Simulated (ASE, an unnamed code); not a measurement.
# Molecular dynamics of I4_1/a (COD entry) ReH4NO4, size series (40 atoms), part 2 of 3

Aim: follow I4_1/a (COD entry) ReH4NO4, size series (40 atoms) for a short time with forces from DFT, then look at structure and electrons in the last frame.

unnamed code; Kohn-Sham DFT, PBE, PAW (set soft_2), plane waves.

The cell: 4 Re, 16 H, 4 N and 16 O. No spin–orbit coupling is included.

So far. Step 2 (Single point at the start): The r.m.s. force component of 2.5 eV/Å sets the starting point.

## (3) Dynamics started at 300 K

Without a thermostat the total energy must stay constant, which tests forces and time step. The time step is 0.5 fs, short enough for the stretching of bonds to hydrogen.

input.yaml

```yaml
crystal:
  lattice:
    - [6.0009, 0.0, 0.0]
    - [0.0, 6.0009, 0.0]
    - [0.0, 0.0, 12.3989]
  atoms:
    [... the 40 atom lines of step 2 ...]
kpoints:
  mp_grid: { grid: [1, 1, 1] }
hamiltonian:
  xc: pbe
scf:
  occupations: { method: fermi_dirac, width: 0.025 }
output:
  forces: true
md:
  timestep: 0.5
  n_steps: 276
  ensemble: nve
  temperature: 300
  initial_velocities: maxwell_boltzmann
  seed: 127
```

Run with:

```sh
$ dft run input.yaml --threads 4 --pin off --max-ram 8192MiB --backend cpu --events-out ev --progress --plain --runs-dir out
```

Numbers of over 12 decimals in the logs are rounded to 6 here.

What it wrote:

```text
Warning: md: disabling space-group detection — thermal motion breaks the input geometry's symmetry, so no spatial operation reduces the k-mesh or symmetrises the density; time reversal is kept, so that k and −k are solved as one point where they differ and the mesh holds both, and exact exchange and, on two spinor components, a DFT+U term hold to it where the run has them: [...]
[...]
Crystal: 40 atoms, lattice volume = 446.494 Å³
Basis set: ecut = 420 eV, 8661 PW (Γ), exchange–correlation on 90×90×180 points (8 copies of the dense FFT grid, shifted against one another)
Bands: 136, of which v1, the nominal top of the filled ones, is band 96 counted from 1 (95 counted from 0)
Symmetry: 1 space group operations
k-points: 1
[...]
SCF iter   1: F=—  HF=-54341.912082 eV  |F-HF|=—  |Δ(HF+E_count)|=         —  Δρ=4.58e-3  dr2=1.57e-1  ethr=1.77e-3  ⟨swp⟩=7.0  Hψ=520  notcnv=0  defer=23
[...]
SCF iter  12: F=-54341.863697 eV  HF=-54341.863697 eV  |F-HF|=4.42e-9  |Δ(HF+E_count)|=   9.86e-9  Δρ=1.65e-6  dr2=1.13e-8  ethr=2.08e-11  ⟨swp⟩=4.0  Hψ=377  notcnv=0
SCF 1 converged in 12 iterations: F = -54341.863697 eV  dr2 = 1.13e-8
[...]
md step     0: t =     0.00 fs  T =   300.0 K  F+E_penalty+E_count = -54341.86369682 eV  E_kin = 1.512342 eV  conserved = -54340.35135483 eV  (12 SCF iters)
[... from here on, the SCF cycles and remarks between the steps are left out ...]
md step     1: t =     0.50 fs  T =   348.9 K  F+E_penalty+E_count = -54342.12008514 eV  E_kin = 1.758758 eV  conserved = -54340.36132697 eV  (9 SCF iters)
md step     2: t =     1.00 fs  T =   458.4 K  F+E_penalty+E_count = -54342.69041986 eV  E_kin = 2.311052 eV  conserved = -54340.37936753 eV  (10 SCF iters)
md step     3: t =     1.50 fs  T =   575.6 K  F+E_penalty+E_count = -54343.29455979 eV  E_kin = 2.901914 eV  conserved = -54340.39264627 eV  (10 SCF iters)
md step     4: t =     2.00 fs  T =   657.0 K  F+E_penalty+E_count = -54343.70975616 eV  E_kin = 3.311835 eV  conserved = -54340.39792072 eV  (10 SCF iters)
md step     5: t =     2.50 fs  T =   682.1 K  F+E_penalty+E_count = -54343.83570071 eV  E_kin = 3.438777 eV  conserved = -54340.39692328 eV  (8 SCF iters)
md step     6: t =     3.00 fs  T =   652.3 K  F+E_penalty+E_count = -54343.67927252 eV  E_kin = 3.288430 eV  conserved = -54340.39084298 eV  (5 SCF iters)
md step     7: t =     3.50 fs  T =   586.3 K  F+E_penalty+E_count = -54343.33581156 eV  E_kin = 2.955457 eV  conserved = -54340.38035443 eV  (7 SCF iters)
md step     8: t =     4.00 fs  T =   516.3 K  F+E_penalty+E_count = -54342.97112526 eV  E_kin = 2.602569 eV  conserved = -54340.36855645 eV  (7 SCF iters)
md step     9: t =     4.50 fs  T =   477.3 K  F+E_penalty+E_count = -54342.76772303 eV  E_kin = 2.406270 eV  conserved = -54340.36145344 eV  (5 SCF iters)
md step    10: t =     5.00 fs  T =   490.1 K  F+E_penalty+E_count = -54342.83376893 eV  E_kin = 2.470469 eV  conserved = -54340.36329991 eV  (9 SCF iters)
md step    11: t =     5.50 fs  T =   549.5 K  F+E_penalty+E_count = -54343.14186873 eV  E_kin = 2.770240 eV  conserved = -54340.37162831 eV  (5 SCF iters)
md step    12: t =     6.00 fs  T =   631.7 K  F+E_penalty+E_count = -54343.56412532 eV  E_kin = 3.184480 eV  conserved = -54340.37964519 eV  (7 SCF iters)
md step    13: t =     6.50 fs  T =   711.4 K  F+E_penalty+E_count = -54343.96979305 eV  E_kin = 3.586513 eV  conserved = -54340.38328007 eV  (7 SCF iters)
md step    14: t =     7.00 fs  T =   774.7 K  F+E_penalty+E_count = -54344.28890738 eV  E_kin = 3.905502 eV  conserved = -54340.38340507 eV  (5 SCF iters)
md step    15: t =     7.50 fs  T =   817.9 K  F+E_penalty+E_count = -54344.50604132 eV  E_kin = 4.123152 eV  conserved = -54340.38288903 eV  (5 SCF iters)
md step    16: t =     8.00 fs  T =   840.6 K  F+E_penalty+E_count = -54344.62155136 eV  E_kin = 4.237820 eV  conserved = -54340.38373096 eV  (6 SCF iters)
md step    17: t =     8.50 fs  T =   840.4 K  F+E_penalty+E_count = -54344.62280965 eV  E_kin = 4.236783 eV  conserved = -54340.38602697 eV  (5 SCF iters)
md step    18: t =     9.00 fs  T =   812.4 K  F+E_penalty+E_count = -54344.48331740 eV  E_kin = 4.095432 eV  conserved = -54340.38788531 eV  (5 SCF iters)
md step    19: t =     9.50 fs  T =   754.9 K  F+E_penalty+E_count = -54344.19139328 eV  E_kin = 3.805451 eV  conserved = -54340.38594218 eV  (5 SCF iters)
md step    20: t =    10.00 fs  T =   678.6 K  F+E_penalty+E_count = -54343.79830985 eV  E_kin = 3.420820 eV  conserved = -54340.37749003 eV  (10 SCF iters)
md step    21: t =    10.50 fs  T =   612.1 K  F+E_penalty+E_count = -54343.45082570 eV  E_kin = 3.085847 eV  conserved = -54340.36497891 eV  (6 SCF iters)
md step    22: t =    11.00 fs  T =   592.3 K  F+E_penalty+E_count = -54343.34428770 eV  E_kin = 2.985880 eV  conserved = -54340.35840819 eV  (5 SCF iters)
md step    23: t =    11.50 fs  T =   636.5 K  F+E_penalty+E_count = -54343.57516884 eV  E_kin = 3.208848 eV  conserved = -54340.36632099 eV  (6 SCF iters)
[...]
md step   269: t =   134.50 fs  T =   544.9 K  F+E_penalty+E_count = -54343.12135391 eV  E_kin = 2.746867 eV  conserved = -54340.37448664 eV  (6 SCF iters)
md step   270: t =   135.00 fs  T =   554.2 K  F+E_penalty+E_count = -54343.17000060 eV  E_kin = 2.794046 eV  conserved = -54340.37595495 eV  (10 SCF iters)
md step   271: t =   135.50 fs  T =   575.4 K  F+E_penalty+E_count = -54343.28016523 eV  E_kin = 2.900863 eV  conserved = -54340.37930212 eV  (7 SCF iters)
md step   272: t =   136.00 fs  T =   598.0 K  F+E_penalty+E_count = -54343.39681214 eV  E_kin = 3.014709 eV  conserved = -54340.38210280 eV  (6 SCF iters)
md step   273: t =   136.50 fs  T =   612.5 K  F+E_penalty+E_count = -54343.47005530 eV  E_kin = 3.087464 eV  conserved = -54340.38259107 eV  (6 SCF iters)
md step   274: t =   137.00 fs  T =   615.5 K  F+E_penalty+E_count = -54343.48326485 eV  E_kin = 3.102879 eV  conserved = -54340.38038622 eV  (6 SCF iters)
md step   275: t =   137.50 fs  T =   611.6 K  F+E_penalty+E_count = -54343.45981338 eV  E_kin = 3.082940 eV  conserved = -54340.37687292 eV  (5 SCF iters)
md step   276: t =   138.00 fs  T =   608.8 K  F+E_penalty+E_count = -54343.44353878 eV  E_kin = 3.069043 eV  conserved = -54340.37449536 eV  (10 SCF iters)
SCF converged after 10 iterations
Free energy (F): -54343.443539 eV
[...]
Internal energy: -54343.443539 eV  (E = F + TS)
E sigma→0 (E₀):  -54343.443539 eV
Fermi energy:    3.516550 eV
[...]
--- Forces (eV/Å), atoms counted from 1 ---
  atom   1  Re     1.14931483    -4.13684502    -2.85123599
  atom   2  Re     0.46034202    -1.69031834    -0.18880216
  atom   3  Re    -4.74482395    -1.14180882    -3.03051890
  atom   4  Re     0.40677965     3.30455175     0.64415657
  atom   5  H      0.77717083     2.45533023    -1.35681816
  atom   6  H      0.08281430    -2.88946897    -0.18047127
  atom   7  H     -1.08445536     0.43755648    -0.62751832
  atom   8  H     -0.06656936     0.07724604     0.07286165
  atom   9  H     -0.37773969     1.02502096     0.47671398
  atom  10  H      0.73054429     1.25981727     0.73050330
  atom  11  H     -1.04931394     0.20744838    -1.48762941
  atom  12  H     -2.15040747     1.12659170     0.83988076
  atom  13  H      0.31716825     0.80163563     1.23930220
  atom  14  H      0.39862278     2.17630366     1.51519041
[...]
atom  39  O     -0.30342239     1.14650794    -0.76249599
  atom  40  O      0.20880306     0.40174430     0.59211953
  max |Σ_I F_I| component: 4.28e-5 eV/Å
--- MD trajectory: 276 steps, t = 0.0 → 138.0 fs ---
  final state: T = 608.8 K   F+E_penalty+E_count = -54343.44353878 eV   E_kin = 3.069043 eV
  conserved energy: peak-to-peak 5.068e-2 eV (1.267e-3 eV/atom) over 138.0 fs
```

Wall time 5.3 min (4 threads of Arm Neoverse V1, shared host); peak memory 0.59 GiB; 20 min of CPU time.

The program notes that it switched symmetry off.

The trajectory, sampled:

```tsv
time (fs)	T (K)	potential (meV/atom)	conserved (meV/atom)
0.0	300	0.0	0.00
9.0	812	-65.5	-0.91
18.5	531	-29.7	-0.66
27.5	651	-45.0	-0.73
37.0	466	-21.6	-0.70
46.0	667	-46.9	-0.58
55.0	640	-43.9	-1.01
64.5	762	-59.1	-0.88
73.5	443	-18.4	-0.46
83.0	615	-40.3	-0.58
92.0	593	-37.6	-0.69
101.0	651	-45.0	-0.82
110.5	532	-30.0	-0.74
119.5	499	-25.6	-0.54
129.0	544	-31.3	-0.63
138.0	609	-39.5	-0.58
```

Mean square displacement from the first frame to the last: Re 0.026 Å², H 0.12 Å², N 0.033 Å², O 0.085 Å².

Positions (Å) and forces (eV/Å) at 138.0 fs:

```xyz
40
Lattice="6.001 0.000 0.000 0.000 6.001 0.000 0.000 0.000 12.399" Properties=species:S:1:pos:R:3:forces:R:3 pbc="T T T"
Re    3.026    5.987    3.099    1.149   -4.137   -2.851
Re    5.887    2.903    9.312    0.460   -1.690   -0.189
Re    5.991    6.216    6.207   -4.745   -1.142   -3.030
Re    3.110    2.908   -0.050    0.407    3.305    0.644
H     5.733    2.242    3.716    0.777    2.455   -1.357
H     3.205    0.858    9.722    0.083   -2.889   -0.180
H     3.623    2.865    6.609   -1.085    0.438   -0.627
H     5.034    0.420    0.244   -0.067    0.077    0.073
H     0.411    0.815   11.607   -0.378    1.025    0.477
H     2.447    2.208    5.505    0.731    1.260    0.731
H     2.149    0.024    8.807   -1.049    0.207   -1.488
H     1.007    2.784    2.570   -2.150    1.127    0.840
H     2.796    5.003    9.830    0.317    0.802    1.239
H     0.140    3.917    3.586    0.399    2.176    1.515
H     0.645    6.003    0.726   -0.091    0.583    0.478
H     1.888    3.022    6.950    1.687    0.445   -1.279
H     2.617    3.849    5.619    0.262    2.309   -1.354
H     6.072    5.361   11.815   -0.965   -0.941   -0.121
H     5.267    3.236    2.253    1.826   -0.134    1.402
H     3.828    5.502    8.567   -2.041    1.674    1.188
N     6.063    3.118    3.043   -0.837   -5.556   -2.147
N     3.003    5.858    9.283    2.715    0.449   -1.073
N     2.682    3.044    6.158   -1.088   -4.353    2.393
N     5.987    0.219   12.353    1.588   -1.228   -0.542
O     4.362    0.635    2.171   -0.356   -0.071    0.531
O     4.499    2.261    8.451    0.870    0.250    0.259
O     5.379    1.523    5.228   -0.003    0.579    0.051
O     3.700    1.618   11.349   -0.141    0.049    0.298
O     1.919    2.345    1.097    0.603    0.002   -1.053
O     1.171    0.687    7.257    4.276    1.730    3.076
O     0.736    1.646   10.266   -0.892    1.342   -1.022
O     2.371    1.152    4.110   -1.455    2.495    2.017
O     1.069    3.566    8.214   -0.415    0.077    0.271
O     1.799    5.375    1.974    0.722    0.608    0.889
O     2.435    4.238   11.314    0.686   -2.441    2.030
O     0.437    4.935    5.176    1.339   -1.179   -0.848
O     4.700    5.560    7.136   -1.052   -0.468    0.746
O     4.483    3.559    0.918   -1.990   -0.781   -1.818
O     3.567    4.605    4.055   -0.303    1.147   -0.762
O     5.261    4.193   10.252    0.209    0.402    0.592
```

The mean square displacement by time lag:

```tsv
time lag (fs)	H (Å²)	N (Å²)	O (Å²)	Re (Å²)
0.5	4.6e-4	2.9e-5	2.3e-5	5.0e-6
3.0	0.0141	9.3e-4	8.1e-4	1.7e-4
6.0	0.0350	0.00292	0.00303	5.6e-4
9.0	0.0435	0.00509	0.00618	9.9e-4
11.5	0.0499	0.00705	0.00911	0.00132
14.5	0.0604	0.00942	0.0125	0.00161
17.5	0.0581	0.0114	0.0153	0.00171
20.0	0.0505	0.0131	0.0171	0.00177
23.0	0.0580	0.0163	0.0188	0.00199
26.0	0.0828	0.0207	0.0202	0.00242
29.0	0.103	0.0256	0.0216	0.00299
31.5	0.115	0.0298	0.0230	0.00350
34.5	0.133	0.0349	0.0251	0.00414
37.5	0.144	0.0393	0.0278	0.00468
40.0	0.143	0.0423	0.0305	0.00502
43.0	0.141	0.0460	0.0340	0.00543
46.0	0.151	0.0502	0.0378	0.00600
49.0	0.163	0.0547	0.0415	0.00679
51.5	0.168	0.0586	0.0441	0.00756
54.5	0.177	0.0634	0.0464	0.00855
57.5	0.187	0.0679	0.0477	0.00949
60.0	0.188	0.0708	0.0480	0.0101
63.0	0.179	0.0734	0.0476	0.0106
66.0	0.173	0.0754	0.0466	0.0109
69.0	0.168	0.0775	0.0457	0.0114
```

The drift taken off is the plain mean over atoms, not the centre of mass, so with hydrogen in the cell the heavy atoms' values at short lags are too large.

Over the second half of 138 fs the temperature averages 591 K with swings of 71 K r.m.s. The conserved energy stays within 1.3 meV/atom, peak to peak. From first frame to last H has the largest mean square displacement, 0.12 Å² at the end; the farthest move is 0.70 Å. The mean temperature of 591 K lies well off the 300 K of the input: without a thermostat, the energy that the start releases heats the cell. The run spans 0.14 ps, too short for its means to be equilibrium values.

## (4) Structure statistics late in the run

The g(r) is a mean over the second half.

Density 3.99 g/cm³, 11.16 Å³ an atom.

Mean of 14 frames. Pair distribution functions g(r), in bins of 0.2 Å:

```tsv
r (Å)	total	H-H	H-O	H-N	H-Re	O-O	O-N
0.90	0.91	0.00	0.00	11.35	0.00	0.00	0.00
1.10	2.34	0.00	0.00	29.20	0.00	0.00	0.00
1.30	0.03	0.00	0.00	0.40	0.00	0.00	0.00
1.50	0.43	2.17	0.25	0.00	0.00	0.00	0.00
1.70	2.64	7.63	1.13	0.00	0.00	0.00	0.00
1.90	0.91	1.67	1.64	0.00	0.00	0.00	0.00
2.10	0.12	0.07	0.32	0.00	0.00	0.00	0.00
2.30	0.06	0.00	0.18	0.00	0.00	0.00	0.00
2.50	0.21	0.00	0.65	0.00	0.00	0.00	0.06
2.70	0.83	0.00	1.33	0.00	0.00	1.23	2.62
2.90	1.19	0.05	1.07	0.00	0.02	3.13	4.17
3.10	0.96	0.19	1.29	0.02	0.63	1.50	2.78
3.30	1.41	0.78	1.54	0.00	2.47	2.37	0.68
3.50	1.31	1.35	1.50	0.48	3.07	1.19	0.03
3.70	0.84	1.21	0.96	1.24	1.36	0.71	0.07
3.90	0.97	1.23	1.33	1.83	1.41	0.43	0.15
4.10	1.08	0.68	1.23	1.54	1.19	0.55	1.28
4.30	1.08	0.78	0.48	1.68	0.66	0.61	1.03
4.50	0.99	0.82	0.64	1.11	2.04	0.78	0.23
4.70	1.03	0.73	1.14	0.14	2.71	0.61	1.36
4.90	1.18	0.93	1.25	0.03	2.41	0.66	2.94
5.10	1.11	1.00	1.40	0.96	1.62	1.19	1.09
5.30	0.89	0.95	1.18	1.51	0.48	0.86	0.70
5.50	0.88	0.80	0.91	0.70	0.44	0.89	1.58
5.70	1.00	0.68	1.03	0.58	0.67	1.39	1.66
5.90	0.93	0.66	1.08	0.58	0.20	1.23	0.94
6.10	1.17	1.77	0.87	0.48	0.03	2.06	0.49
6.30	0.70	0.72	0.73	1.23	0.10	0.89	0.27
```

(Continued in part 3 of 3.)

[Logs are printed without paths, hosts, clocks, repeated set-up lines and the standing remarks that a program may print on its own settings, such as how far it seeks lower states.]

[Hosts, paths, dates, database ids (printed as entryN), source tags and the programs' standing remarks are cut or masked in the printed files.]
